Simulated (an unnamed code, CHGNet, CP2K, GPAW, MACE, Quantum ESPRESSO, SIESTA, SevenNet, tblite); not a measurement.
## SIESTA on Pnnm (COD entry) AlH3, size series (24 atoms): settings against a plane-wave reference

Wanted: SIESTA inputs and outputs for Pnnm (COD entry) AlH3, size series (24 atoms), checked against a plane-wave reference.

Method: the method is named at each step, in SIESTA 5.4.2.

**1. Set-up**

The cell holds 24 atoms: 6 Al and 18 H. Its edges and angles: a = 5.381 Å, b = 7.356 Å, c = 5.775 Å, α = 90.0°, β = 90.0°, γ = 90.0°. It derives from AlH3 (Pnnm (measured, COD)), repeated 1×1×1. Pnnm (COD entry) AlH3 (cell 5.381, 7.356, 5.775, 90, 90, 90), 1 x 1 x 1 conventional cells; ideal positions. Then every atom was moved at random, 0.05 Å r.m.s. a Cartesian component (hydrogen 0.6 of that).

The yardstick, on the same geometry:

- method: Kohn-Sham DFT, PBE, PAW, plane waves (unnamed code); cutoff 420 eV, Γ point, fermi-dirac smearing of 0.05 eV; PAW set soft_2
- r.m.s. force component: 0.697 eV/Å
- longest force: 2.868 eV/Å
- pressure: 0.3004 GPa
- gap (highest filled to lowest empty level): 3.676 eV
- SCF cycles: 6
- time: 0.87 s on 8 threads of Arm Neoverse V2, shared host
- CPU time: 2.2 s

**2. PBE, DZP, shift 0.01 Ry, mesh 300 Ry**

Method: Kohn-Sham DFT, PBE, PseudoDojo 0.4.1 norm-conserving pseudopotentials (converted to PSML), numerical atomic orbitals (DZP), diagonalisation.

The .psml files are PseudoDojo norm-conserving potentials that we converted to this format, checked against plane waves on the same files for H, C, O, Si, Ge and Ca alone.

input.fdf reads:

```
SystemLabel cell
NumberOfAtoms 24
NumberOfSpecies 2
%block ChemicalSpeciesLabel
  1 13 Al
  2 1 H
%endblock ChemicalSpeciesLabel
LatticeConstant 1.0 Ang
%block LatticeVectors
  5.38060 0.00000 0.00000
  0.00000 7.35550 0.00000
  0.00000 0.00000 5.77510
%endblock LatticeVectors
PAO.BasisSize DZP
PAO.EnergyShift 0.01 Ry
XC.Functional GGA
XC.Authors PBE
MeshCutoff 300 Ry
%block kgrid_Monkhorst_Pack
  1 0 0 0.0
  0 1 0 0.0
  0 0 1 0.0
%endblock kgrid_Monkhorst_Pack
SolutionMethod diagon
OccupationFunction FD
ElectronicTemperature 580 K
SCF.Mixer.Method Pulay
SCF.Mixer.Weight 0.15
SCF.Mixer.History 8
SCF.Mix Hamiltonian
MaxSCFIterations 300
SCF.DM.Tolerance 1e-04
SCF.H.Tolerance 1.0e-3 eV
WriteForces T
Write.HirshfeldPop T
Write.VoronoiPop T
Write.DM F
Write.H F
XML.Write F
AtomicCoordinatesFormat Fractional
%block AtomicCoordinatesAndAtomicSpecies
  0.00569 0.99489 0.50800 1
  0.50171 0.50667 0.01047 1
  0.79400 0.09167 0.99180 1
  0.19264 0.90584 0.98875 1
  0.70472 0.58280 0.51063 1
  0.29282 0.42897 0.50006 1
  0.99988 0.49979 0.50379 2
  0.50363 0.00103 0.00718 2
  0.76011 0.07593 0.32101 2
  0.23839 0.92382 0.30964 2
  0.74316 0.57601 0.18912 2
  0.25688 0.42325 0.18480 2
  0.24000 0.92172 0.69273 2
  0.75530 0.07288 0.68345 2
  0.25641 0.42374 0.80676 2
  0.74666 0.57743 0.81264 2
  0.10158 0.13464 0.99527 2
  0.89254 0.87705 0.00556 2
  0.40573 0.62762 0.49518 2
  0.58658 0.37465 0.50066 2
  0.62338 0.27666 0.00462 2
  0.38028 0.72319 0.00359 2
  0.87890 0.76949 0.50449 2
  0.12122 0.22797 0.50049 2
%endblock AtomicCoordinatesAndAtomicSpecies
```

On the command line:

```bash
$ OMP_NUM_THREADS=1 siesta < input.fdf > output.txt
```

Log:

```text
Version         : 5.4.2
reinit: System Name:
reinit: System Label: cell
initatom: Reading input for the pseudopotentials and atomic orbitals ----------
Species number:   1 Atomic number:   13 Label: Al
Species number:   2 Atomic number:    1 Label: H
Ground state valence configuration (from tables):   3s02  3p01  3d00  4f00
Ground state valence configuration (from tables):   1s01  2p00  3d00  4f00
---- Processing specs for species: Al
GGA--PBE XC_GGA_X_PBE--XC_GGA_C_PBE pb
---- Processing specs for species: H
GGA--PBE XC_GGA_X_PBE--XC_GGA_C_PBE pb
Al pseudopotential only contains V_ls up to l=2 -- lmxkb reset.
H pseudopotential only contains V_ls up to l=1 -- lmxkb reset.
Using PAO.SplitTailNorm
%block ChemicalSpeciesLabel
    1   13 Al                      # Species index, atomic number, species label
    2    1 H                       # Species index, atomic number, species label
%endblock ChemicalSpeciesLabel
%block PAO.Basis                 # Define Basis set
Al                    2                    # Species label, number of l-shells
 n=3   0   2                         # n, l, Nzeta
   6.130      4.449
   1.000      1.000
 n=3   1   2 P   1                   # n, l, Nzeta, Polarization, NzetaPol
   7.969      5.883
   1.000      1.000
H                     1                    # Species label, number of l-shells
 n=1   0   2 P   1                   # n, l, Nzeta, Polarization, NzetaPol
   5.233      3.529
   1.000      1.000
%endblock PAO.Basis
coor:   Atomic-coordinates input format  =     Fractional
siesta: System type = bulk
initatomlists: Number of atoms, orbitals, and projectors:     24   168   198
siesta: ******************** Simulation parameters ****************************
Total number of electrons:    36.000000
Total ionic charge:    36.000000
 Kpoints in:            1 . Kpoints trimmed:            1
siesta: k-grid: Number of k-points = 1
siesta: k-points from Monkhorst-Pack grid
siesta: k-cutoff (effective) =     2.690 Ang
siesta: k-point supercell and displacements
siesta: k-grid:     1     0     0      0.000
siesta: k-grid:     0     1     0      0.000
siesta: k-grid:     0     0     1      0.000
                     ====================================
                        Single-point calculation
                     ====================================
outcell: Unit cell vectors (Ang):
        5.380600    0.000000    0.000000
        0.000000    7.355500    0.000000
        0.000000    0.000000    5.775100
outcell: Cell vector modules (Ang)   :    5.380600    7.355500    5.775100
outcell: Cell angles (23,13,12) (deg):     90.0000     90.0000     90.0000
outcell: Cell volume (Ang**3)        :    228.5612
Gamma-point calculation with interaction between periodic images
Gamma-point calculation with interaction between periodic images
Some features might not work optimally:
Some features might not work optimally:
e.g. DM initialization from atomic data
e.g. DM initialization from atomic data
new_DM -- step:     1
Initializing Density Matrix...
Attempting to read DM from file... Failed...
DM filled with atomic data:
InitMesh: MESH = 60 x 80 x 64 = 307200
InitMesh: Mesh cutoff (required, used) =   300.000   326.932 Ry
stepf: Fermi-Dirac step function
        iscf     Eharris(eV)        E_KS(eV)     FreeEng(eV)     dDmax    Ef(eV) dHmax(eV)
   scf:    1     -672.002347     -660.293083     -660.293083  1.920945 -5.351919  2.639002
   scf:    2     -661.328376     -660.823413     -660.823413  0.015071 -5.271752  1.952322
   scf:    3     -662.146764     -661.596060     -661.596060  0.046456 -5.018426  0.611398
   scf:    4     -661.652191     -661.635457     -661.635457  0.014740 -4.866278  0.183828
   scf:    5     -661.637441     -661.638088     -661.638088  0.004099 -4.878237  0.073830
   scf:    6     -661.640770     -661.639698     -661.639698  0.003786 -4.864642  0.019666
   scf:    7     -661.639893     -661.639811     -661.639811  0.000928 -4.863546  0.004921
   scf:    8     -661.639783     -661.639800     -661.639800  0.000235 -4.863375  0.008993
   scf:    9     -661.639825     -661.639817     -661.639817  0.000325 -4.862698  0.000634
   scf:   10     -661.639817     -661.639817     -661.639817  0.000051 -4.862754  0.000242
SCF Convergence by DM+H criterion
max |DM_out - DM_in|         :     0.0000506288
max |H_out - H_in|      (eV) :     0.0002418025
SCF cycle converged after 10 iterations
Using DM_out to compute the final energy and forces
siesta: E_KS(eV) =             -661.6398
siesta: E_KS - E_eggbox =      -661.6398
siesta: Atomic forces (eV/Ang):
     1   -0.447184    0.628127   -0.799356
     2   -0.139449   -0.621765   -0.430976
     3   -1.303988    0.439826    0.530610
     4    2.160847    0.464075    0.847333
     5    1.854239    0.609948   -0.245338
     6   -2.198443   -2.171233    0.034997
     7   -0.258125    0.092018   -0.036812
     8   -0.498729   -0.268607   -0.092989
     9    0.740128   -0.097304   -0.739961
    10   -0.614293   -0.080258   -0.604765
    11   -0.564473    0.040786    0.648061
    12    0.653471    0.135544    0.538497
[...]
20    0.823275   -1.007106   -0.015516
    21    0.495682    0.557619   -0.054701
    22   -0.766490    0.063141   -0.055031
    23   -0.602927    0.428412    0.003307
    24    0.817282   -0.195782    0.036790
----------------------------------------
   Tot    0.000809   -0.001359   -0.001183
----------------------------------------
   Max    2.198443
   Res    0.728415    sqrt( Sum f_i^2 / 3N )
----------------------------------------
   Max    2.198443    constrained
Stress tensor Voigt[x,y,z,yz,xz,xy] (kbar):      -61.95      -47.74       56.08        1.30        1.50        8.21
(Free)E + p*V (eV/cell)     -659.0904
Target enthalpy (eV/cell)     -661.6398
siesta: Program's energy decomposition (eV):
siesta: Ebs     =      -370.544989
siesta: Eions   =      1422.423816
siesta: Ena     =       694.033317
siesta: Ekin    =       415.861526
siesta: Enl     =        11.376981
siesta: DEna    =       -17.230851
siesta: DUscf   =         6.717926
siesta: Ex      =      -314.500993
siesta: Ec      =       -35.473908
siesta: Exc     =      -349.974901
siesta: Eharris =      -661.639817
siesta: Etot    =      -661.639817
siesta: FreeEng =      -661.639817
siesta: Final energy (eV):
siesta:  Band Struct. =    -370.544989
siesta:       Kinetic =     415.861526
siesta:       Hartree =     103.270956
siesta:         Exch. =    -314.500993
siesta:         Corr. =     -35.473908
siesta:   Exch.-corr. =    -349.974901
siesta:  Ion-electron =    -592.576362
siesta:       Ion-ion =    -238.221037
siesta:         Total =    -661.639817
siesta:         Fermi =      -4.862754
siesta: Stress tensor (static) (eV/Ang**3):
siesta:    -0.038665    0.005122    0.000934
siesta:     0.005122   -0.029797    0.000810
siesta:     0.000934    0.000810    0.034999
siesta: Cell volume =        228.561152 Ang**3
siesta: Pressure (static):
siesta:                Solid            Molecule  Units
siesta:           0.00012148          0.00004609  Ry/Bohr**3
siesta:           0.01115424          0.00423150  eV/Ang**3
siesta:          17.87105902          6.77960757  kBar
    Orbital volume contribution        =          11.742150 eV
    (Free)E + p_basis*V_orbitals       =        -649.897668 eV
    (Free)Eharris+ p_basis*V_orbitals  =        -649.897668 eV
Hirshfeld Atomic Populations:
Atom #   charge [q] valence [e]  Species
     1     0.322434    2.677566  Al
     2     0.334524    2.665476  Al
     3     0.262428    2.737572  Al
     4     0.298794    2.701206  Al
     5     0.282622    2.717378  Al
     6     0.257626    2.742374  Al
     7    -0.098720    1.098720  H
     8    -0.104133    1.104133  H
     9    -0.100015    1.100015  H
    10    -0.097144    1.097144  H
    11    -0.090640    1.090640  H
    12    -0.088345    1.088345  H
    13    -0.084638    1.084638  H
    14    -0.087664    1.087664  H
    15    -0.094737    1.094737  H
    16    -0.089618    1.089618  H
    17    -0.084091    1.084091  H
    18    -0.088048    1.088048  H
[...]
--------------------
 Total     0.000003
Voronoi Atomic Populations:
Atom #   charge [q] valence [e]  Species
     1     0.334480    2.665520  Al
     2     0.339002    2.660998  Al
     3     0.292509    2.707491  Al
     4     0.314311    2.685689  Al
     5     0.295069    2.704931  Al
     6     0.280786    2.719214  Al
[...]
20    -0.084295    1.084295  H
    21    -0.109787    1.109787  H
    22    -0.102527    1.102527  H
    23    -0.111116    1.111116  H
    24    -0.125457    1.125457  H
--------------------
 Total     0.000003
```

Banners, paths, timers and routine set-up lines are dropped from the logs unmarked, and long logs keep their key lines alone; longer cuts are marked.

Against the reference:

* r.m.s. force component: 0.7284 eV/Å
* r.m.s. difference of force components: 60.16 meV/Å
* longest difference of force vectors: 222.8 meV/Å
* force difference over r.m.s. force: 8.631 %
* slope of forces against the reference's: 1.042
* correlation of force components: 0.9974
* gap (highest filled to lowest empty level): 3.631 eV
* gap difference: -0.0447 eV
* pressure: 1.787 GPa
* pressure difference: 1.487 GPa

Length of the force difference by element (eV/Å):

```csv
element,atoms,mean,most
Al,6,0.12,0.22
H,18,0.073,0.18
```

Levels nearest the highest filled one (eV from it): -3.56, -3.41, -2.79, -2.59, -2.57, -2.48, -1.71, -1.29, -0.96, -0.74, -0.46, 0.00, 3.63, 3.74, 4.27, 5.01, 5.31, 5.50, 6.45, 6.55, 6.79, 7.67, 8.09, 8.54.

A closer look about Al2, whose charge lies farthest from its element's mean: 9 atoms, nearest first, numbered in the order of the input, with positions taken from that point.

```csv
atom,x,y,z,distance (Å),bonds,Hirshfeld charge (e),Fx,Fy,Fz (eV/Å)
Al2,0.00,0.00,0.00,0.00,6,0.33,-0.14,-0.62,-0.43
H22,-0.65,1.59,-0.04,1.72,2,-0.11,-0.77,0.06,-0.06
H11,1.30,0.51,1.03,1.74,2,-0.09,-0.56,0.04,0.65
H12,-1.32,-0.61,1.01,1.77,2,-0.09,0.65,0.14,0.54
H21,0.65,-1.69,-0.03,1.81,2,-0.12,0.50,0.56,-0.05
H16,1.32,0.52,-1.14,1.82,2,-0.09,-0.77,-0.08,-0.24
H15,-1.32,-0.61,-1.18,1.87,2,-0.09,0.88,0.25,-0.13
H19,-0.52,0.89,2.80,2.98,2,-0.09,-0.33,1.78,0.00
H20,0.46,-0.97,2.83,3.03,2,-0.09,0.82,-1.01,-0.02
```

Forces lie 8.6 % from the reference's.

**3. PBE, SZP, shift 0.01 Ry, mesh 300 Ry**

Method: Kohn-Sham DFT, PBE, PseudoDojo 0.4.1 norm-conserving pseudopotentials (converted to PSML), numerical atomic orbitals (SZP), diagonalisation.

Edit input.fdf of step 2 so:

```diff
@@ -13,3 +13,3 @@
 %endblock LatticeVectors
-PAO.BasisSize DZP
+PAO.BasisSize SZP
 PAO.EnergyShift 0.01 Ry
```

Log:

```text
Version         : 5.4.2
reinit: System Name:
reinit: System Label: cell
initatom: Reading input for the pseudopotentials and atomic orbitals ----------
Species number:   1 Atomic number:   13 Label: Al
Species number:   2 Atomic number:    1 Label: H
Ground state valence configuration (from tables):   3s02  3p01  3d00  4f00
[... lines left out ...]
        iscf     Eharris(eV)        E_KS(eV)     FreeEng(eV)     dDmax    Ef(eV) dHmax(eV)
[... lines left out ...]
SCF Convergence by DM+H criterion
[... lines left out ...]
SCF cycle converged after 10 iterations
[... lines left out ...]
   Max    2.632934
[... lines left out ...]
   Max    2.632934    constrained
Stress tensor Voigt[x,y,z,yz,xz,xy] (kbar):     -100.49      -60.40       51.68        1.96        1.46        8.04
[... lines left out ...]
siesta: FreeEng =      -654.926377
[... lines left out ...]
siesta:         Fermi =      -5.627804
[... lines left out ...]
siesta:           0.02272096          0.02284337  eV/Ang**3
siesta:          36.40298489         36.59910589  kBar
    Orbital volume contribution        =           9.773152 eV
    (Free)E + p_basis*V_orbitals       =        -645.153224 eV
    (Free)Eharris+ p_basis*V_orbitals  =        -645.153224 eV
Hirshfeld Atomic Populations:
Atom #   charge [q] valence [e]  Species
     1     0.317209    2.682791  Al
     2     0.328462    2.671538  Al
     3     0.253307    2.746693  Al
[...]
7    -0.095144    1.095144  H
     8    -0.103256    1.103256  H
     9    -0.100012    1.100012  H
[...]
--------------------
 Total    -0.000009
Voronoi Atomic Populations:
Atom #   charge [q] valence [e]  Species
[...]
5     0.355474    2.644526  Al
     6     0.340264    2.659736  Al
[...]
23    -0.139869    1.139869  H
    24    -0.156633    1.156633  H
--------------------
 Total    -0.000009
```

Against the reference:

```yaml
r_m_s_force_component: 0.8272 eV/Å
r_m_s_difference_of_force_components: 271.5 meV/Å
longest_difference_of_force_vectors: 833.8 meV/Å
force_difference_over_r_m_s_force: 38.96 %
slope_of_forces_against_the_reference_s: 1.128
correlation_of_force_components: 0.9508
spacing_of_highest_filled_and_lowest_empty_level: 3.501 eV
gap_difference: -0.1751 eV
pressure: 3.64 GPa
pressure_difference: 3.34 GPa
```

This is a coarse setting, run to see what it loses.

Against the first run (8.6 %), the force difference from the reference is 39 %, with 126 basis functions against 168: the smaller basis costs accuracy.

**4. LDA, DZP, shift 0.01 Ry, mesh 300 Ry**

Method: Kohn-Sham DFT, LDA, PseudoDojo 0.4.1 norm-conserving pseudopotentials (converted to PSML), numerical atomic orbitals (DZP), diagonalisation.

The pseudopotential files are exchanged too: the .psml files are now those for LDA.

Edit input.fdf of step 3 so:

```diff
@@ -13,6 +13,6 @@
 %endblock LatticeVectors
-PAO.BasisSize SZP
+PAO.BasisSize DZP
 PAO.EnergyShift 0.01 Ry
-XC.Functional GGA
-XC.Authors PBE
+XC.Functional LDA
+XC.Authors PW92
 MeshCutoff 300 Ry
```

Log:

```text
Version         : 5.4.2
reinit: System Name:
reinit: System Label: cell
initatom: Reading input for the pseudopotentials and atomic orbitals ----------
Species number:   1 Atomic number:   13 Label: Al
Species number:   2 Atomic number:    1 Label: H
Ground state valence configuration (from tables):   3s02  3p01  3d00  4f00
Ground state valence configuration (from tables):   1s01  2p00  3d00  4f00
---- Processing specs for species: Al
LDA--PW92 XC_LDA_X--XC_LDA_C_PW pw
---- Processing specs for species: H
LDA--PW92 XC_LDA_X--XC_LDA_C_PW pw
Al pseudopotential only contains V_ls up to l=2 -- lmxkb reset.
H pseudopotential only contains V_ls up to l=1 -- lmxkb reset.
Using PAO.SplitTailNorm
%block ChemicalSpeciesLabel
[... lines left out ...]
Total number of electrons:    36.000000
[... lines left out ...]
stepf: Fermi-Dirac step function
        iscf     Eharris(eV)        E_KS(eV)     FreeEng(eV)     dDmax    Ef(eV) dHmax(eV)
[... lines left out ...]
SCF Convergence by DM+H criterion
[... lines left out ...]
SCF cycle converged after 10 iterations
[... lines left out ...]
   Max    2.108258
[... lines left out ...]
   Max    2.108258    constrained
Stress tensor Voigt[x,y,z,yz,xz,xy] (kbar):      -48.69      -21.88       82.98        1.34        1.54        7.59
[... lines left out ...]
siesta: DEna    =       -12.384862
siesta: DUscf   =         6.189427
siesta: Ex      =      -294.872243
siesta: Ec      =       -52.220242
siesta: Exc     =      -347.092485
siesta: Eharris =      -664.667394
siesta: Etot    =      -664.667394
siesta: FreeEng =      -664.667394
siesta: Final energy (eV):
siesta:  Band Struct. =    -377.879954
siesta:       Kinetic =     404.212220
siesta:       Hartree =      98.387626
siesta:         Exch. =    -294.872243
siesta:         Corr. =     -52.220242
siesta:   Exch.-corr. =    -347.092485
siesta:  Ion-electron =    -584.534222
siesta:       Ion-ion =    -235.640533
siesta:         Total =    -664.667394
siesta:         Fermi =      -6.036378
siesta: Stress tensor (static) (eV/Ang**3):
siesta:    -0.030393    0.004738    0.000959
siesta:     0.004738   -0.013654    0.000837
siesta:     0.000959    0.000837    0.051793
siesta: Cell volume =        228.561152 Ang**3
siesta: Pressure (static):
siesta:                Solid            Molecule  Units
siesta:          -0.00002812         -0.00008672  Ry/Bohr**3
siesta:          -0.00258205         -0.00796185  eV/Ang**3
siesta:          -4.13690346        -12.75628860  kBar
    Orbital volume contribution        =          11.888129 eV
    (Free)E + p_basis*V_orbitals       =        -652.779266 eV
    (Free)Eharris+ p_basis*V_orbitals  =        -652.779266 eV
Hirshfeld Atomic Populations:
Atom #   charge [q] valence [e]  Species
     1     0.304497    2.695503  Al
     2     0.316070    2.683930  Al
     3     0.240833    2.759167  Al
[...]
7    -0.090345    1.090345  H
     8    -0.094810    1.094810  H
     9    -0.091873    1.091873  H
[...]
--------------------
 Total     0.000003
Voronoi Atomic Populations:
Atom #   charge [q] valence [e]  Species
[...]
5     0.286201    2.713799  Al
     6     0.272570    2.727430  Al
[...]
23    -0.110459    1.110459  H
    24    -0.123119    1.123119  H
--------------------
 Total     0.000003
```

Compared with the plane-wave run:

```yaml
r_m_s_force_component: 0.6922 eV/Å
r_m_s_difference_of_force_components: 71.54 meV/Å
longest_difference_of_force_vectors: 199.2 meV/Å
force_difference_over_r_m_s_force: 10.26 %
slope_of_forces_against_the_reference_s: 0.988
correlation_of_force_components: 0.9947
spacing_of_highest_filled_and_lowest_empty_level: 3.31 eV
gap_difference: -0.3659 eV
pressure: -0.4137 GPa
pressure_difference: -0.7141 GPa
```

Against the first run (8.6 %), the force difference from the reference is 10 %; the model has changed, so this is no error of the program alone.

(Continued in part 2 of 2.)

[Also dropped from logs without a mark: logging warnings of Python, and SIESTA's first energy breakdown and zero terms.]

[Logs are printed without paths, hosts, clocks, repeated set-up lines and the standing remarks that a program may print on its own settings, such as how far it seeks lower states.]

[Hosts, paths, dates, database ids (printed as entryN), source tags and the programs' standing remarks are cut or masked in the printed files.]

[This study's Quantum ESPRESSO runs used version 7.5.]
